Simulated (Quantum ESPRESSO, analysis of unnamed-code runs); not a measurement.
# AlN (P6_3mc):V_N, the line between charges +1/0 (Quantum ESPRESSO), part 2 of 2

How strongly does a change of charge (+1/0) at V_N couple to the lattice of AlN (P6_3mc)? Model: a cell of 72 host atoms with 1 N taken out.

Quantum ESPRESSO 7.5; Quantum ESPRESSO plane-wave DFT, PBE, JTH 2.0 PBE potentials; two charge states of a defect supercell and the line between their minima.

So far: The starting structure; Relaxation at charge +1; Relaxation at charge 0.

**3. Relaxation at charge 0 (continued)**

Level of this step: Quantum ESPRESSO plane-wave DFT, PBE, JTH 2.0 PBE potentials; relaxation of all atoms of a defect supercell at fixed charge in a uniform background (Quantum ESPRESSO).

Relaxation path:

```csv
step,energy less that of the first step (eV)
0,0.0000
1,-0.6770
2,-0.8943
3,-0.9418
4,-0.9831
5,-1.0174
6,-1.0286
7,-1.0398
8,-1.0439
9,-1.0463
10,-1.0473
11,-1.0480
12,-1.0484
13,-1.0487
14,-1.0489
15,-1.0490
```

The atoms that moved most (Å):

| atom | dx | dy | dz | length |
| --- | --- | --- | --- | --- |
| Al33 | 0.078 | -0.078 | -0.129 | 0.170 |
| Al57 | 0.015 | 0.003 | 0.151 | 0.151 |
| Al34 | 0.095 | 0.027 | 0.079 | 0.126 |
| Al26 | 0.038 | 0.088 | 0.067 | 0.117 |
| N28 | -0.014 | -0.074 | -0.080 | 0.110 |
| N63 | 0.041 | 0.016 | 0.056 | 0.072 |
| Al30 | -0.026 | -0.028 | -0.057 | 0.069 |
| N58 | -0.064 | -0.009 | 0.002 | 0.065 |

Levels next to the filling edge at the end (bands from 1, the run's own zero):

| spin | band | energy (eV) | filled by count |
| --- | --- | --- | --- |
| up | 138 | 6.734 | yes |
| up | 139 | 6.819 | yes |
| up | 140 | 6.823 | yes |
| up | 141 | 7.023 | yes |
| up | 142 | 10.286 | yes |
| up | 143 | 11.220 | no |
| up | 144 | 11.302 | no |
| up | 145 | 11.435 | no |
| up | 146 | 12.073 | no |
| up | 147 | 12.079 | no |
| down | 137 | 6.537 | yes |
| down | 138 | 6.823 | yes |
| down | 139 | 6.828 | yes |
| down | 140 | 6.970 | yes |
| down | 141 | 7.036 | yes |
| down | 142 | 11.056 | no |
| down | 143 | 11.424 | no |
| down | 144 | 11.447 | no |
| down | 145 | 11.450 | no |
| down | 146 | 12.146 | no |

First to last step the energy falls by 1.049 eV; the largest move, 0.17 Å, is that of Al33.

**4. Single points along the line**

The straight line between the two minima reduces the change of structure to one coordinate; points past both ends test how harmonic the wells are.

R(λ) = R₀ + λ (R₁ − R₀), centre of mass held: λ = 0 is the minimum of charge 0, λ = 1 that of charge +1. One of the runs, charge +1 at λ = 0:

Contents of pw.in:

```
&CONTROL
  calculation = 'scf'
  prefix = 'pwscf'
  outdir = './tmp'
  pseudo_dir = './pseudo'
  tprnfor = .true.
  disk_io = 'low'
/
&SYSTEM
  ibrav = 0
  nat = 71
  ntyp = 2
  ecutwfc = 40
  ecutrho = 240
  nbnd = 149
  occupations = 'smearing'
  smearing = 'fd'
  degauss = 0.00073499
  tot_charge = 1
  nosym = .true.
/
&ELECTRONS
  conv_thr = 7d-08
  electron_maxstep = 100
  mixing_beta = 0.5
  startingpot = 'file'
  startingwfc = 'file'
/
ATOMIC_SPECIES
Al    26.9815 Al.GGA_PBE-JTH.UPF
N     14.0070 N.GGA_PBE-JTH.UPF
CELL_PARAMETERS angstrom
   9.3429590223   -0.0000000008    0.0000000000
  -4.6714796612    8.0912399429    0.0000000000
   0.0000000000    0.0000000000    9.9740317763
ATOMIC_POSITIONS crystal
Al     0.2208356245    0.1093963092    0.2478113933
Al     0.1111535201    0.2226316774    0.4995330582
[... 23 atom lines left out ...]
Al     0.4476891359    0.2294939575    0.4926259124
[... 5 atom lines left out ...]
N      0.4453537917    0.2247225620    0.6863138722
Al     0.5498623315    0.4341308947    0.2432245684
Al     0.4520842152    0.5568378843    0.5057699159
[... 1 atom line left out ...]
Al     0.5565292560    0.4470332503    0.7460915099
[... 20 atom lines left out ...]
Al     0.7708848743    0.5569663968    0.5059909262
[... 13 atom lines left out ...]
N      0.7775348532    0.8890997829    0.6910077477
K_POINTS gamma
```

Started as:

```console
OMP_NUM_THREADS=1 mpirun -n 4 pw.x -in pw.in > pw.out
```

What it wrote:

```text
[shortened: banners, details of potentials and solvers, and blank lines are left out]
[banner, memory and clock lines left out]
     file Al.GGA_PBE-JTH.UPF: wavefunction(s)  3S 0S 3P 0P renormalized
     file N.GGA_PBE-JTH.UPF: wavefunction(s)  0S 0P renormalized
     gamma-point specific algorithms are used
     bravais-lattice index     =            0
     lattice parameter (alat)  =      17.6556  a.u.
     unit-cell volume          =    5088.2316 (a.u.)^3
     number of atoms/cell      =           71
     number of atomic types    =            2
     number of electrons       =       282.00
     number of Kohn-Sham states=          149
     kinetic-energy cutoff     =      40.0000  Ry
     charge density cutoff     =     240.0000  Ry
     scf convergence threshold =      7.0E-08
     mixing beta               =       0.5000
     number of iterations used =            8  plain     mixing
     Exchange-correlation= SLA PW PBX PBC
[...]
Checking if some PAW data can be deallocated...
     Self-consistent Calculation
     iteration #  1     ecut=    40.00 Ry     beta= 0.50
[...]
total energy              =   -2416.66831989 Ry
     estimated scf accuracy    <       2.12510945 Ry
     iteration #  2     ecut=    40.00 Ry     beta= 0.50
[...]
total energy              =   -2417.07469876 Ry
     estimated scf accuracy    <       0.00000019 Ry
     iteration # 11     ecut=    40.00 Ry     beta= 0.50
[...]
k = 0.0000 0.0000 0.0000 ( 10846 PWs)   bands (ev):
    -8.0644  -7.2687  -7.1644  -6.9675  -6.9623  -6.8461  -6.8159  -6.7664
[...]
the Fermi energy is     7.6954 ev
!    total energy              =   -2417.07469880 Ry
[...]
estimated scf accuracy    <       0.00000003 Ry
[...]
convergence has been achieved in  11 iterations
     Forces acting on atoms (cartesian axes, Ry/au):
     atom    1 type  1   force =    -0.01622542   -0.01432528   -0.00594162
[...]
Total force =     0.190394     Total SCF correction =     0.000286
```

Energies over each state's relaxed minimum (eV):

```csv
λ,Q (amu½ Å),charge +1,charge 0
-0.4,-0.609,1.0943,0.0905
0,0.000,0.5561,0.0000
0.5,0.762,0.1379,0.1299
1,1.523,0.0000,0.4610
1.4,2.132,0.0884,0.7530 *
```

A star marks a point with partly filled levels or a much changed spin density, which may lie on another state.

**5. Configuration-coordinate diagram**

Each curve is fitted by a parabola E = ½ Ω² Q² through its minimum; S = relaxation energy / ħΩ. Starred points are left out of the fits.

ΔQ = 1.523 amu½ Å, ΔR = 0.326 Å, modal mass 21.9 amu.

```csv
state,ħΩ (meV),relaxation energy (eV),S,largest miss (meV)
charge +1,44.8,0.556,12.40,1.7
charge 0,41.0,0.461,11.24,15.8
```

**6. What came out**

```json
{
 "ΔQ": "1.52 amu½ Å",
 "relaxation energy of charge plus 1": "0.56 eV",
 "relaxation energy of charge 0": "0.46 eV",
 "Huang–Rhys factor of charge 0": "11.2"
}
```

What this shows: The change of charge moves the atoms by ΔQ = 1.52 amu½ Å, and the cell's lattice takes up 0.56 eV (charge +1) and 0.46 eV (charge 0). From the minimum of charge 0 to that of charge +1 the largest moves are 0.11 to 0.13 Å, by 3 Al and 1 N atoms, 1.8 to 3.2 Å from the defect's centre. These are differences at fixed charge from uncorrected cell energies; ions beyond the cell can't answer, so in an ionic host they are too small. No level is placed here, since that needs the host's edges and a correction. Limits: one start from small random displacements, which can miss a deeper distorted minimum; one cell of 71 atoms at the zone centre, images 9.3 Å apart; that one point can miss the host's band edges, so a level near an edge may be bound by the sampling alone; PBE makes the gap too small and tends to spread out bound carriers.

[Logs are printed without paths, hosts, clocks, repeated set-up lines and the standing remarks that a program may print on its own settings, such as how far it seeks lower states.]

[Hosts, paths, dates, database ids (printed as entryN), source tags and the programs' standing remarks are cut or masked in the printed files.]
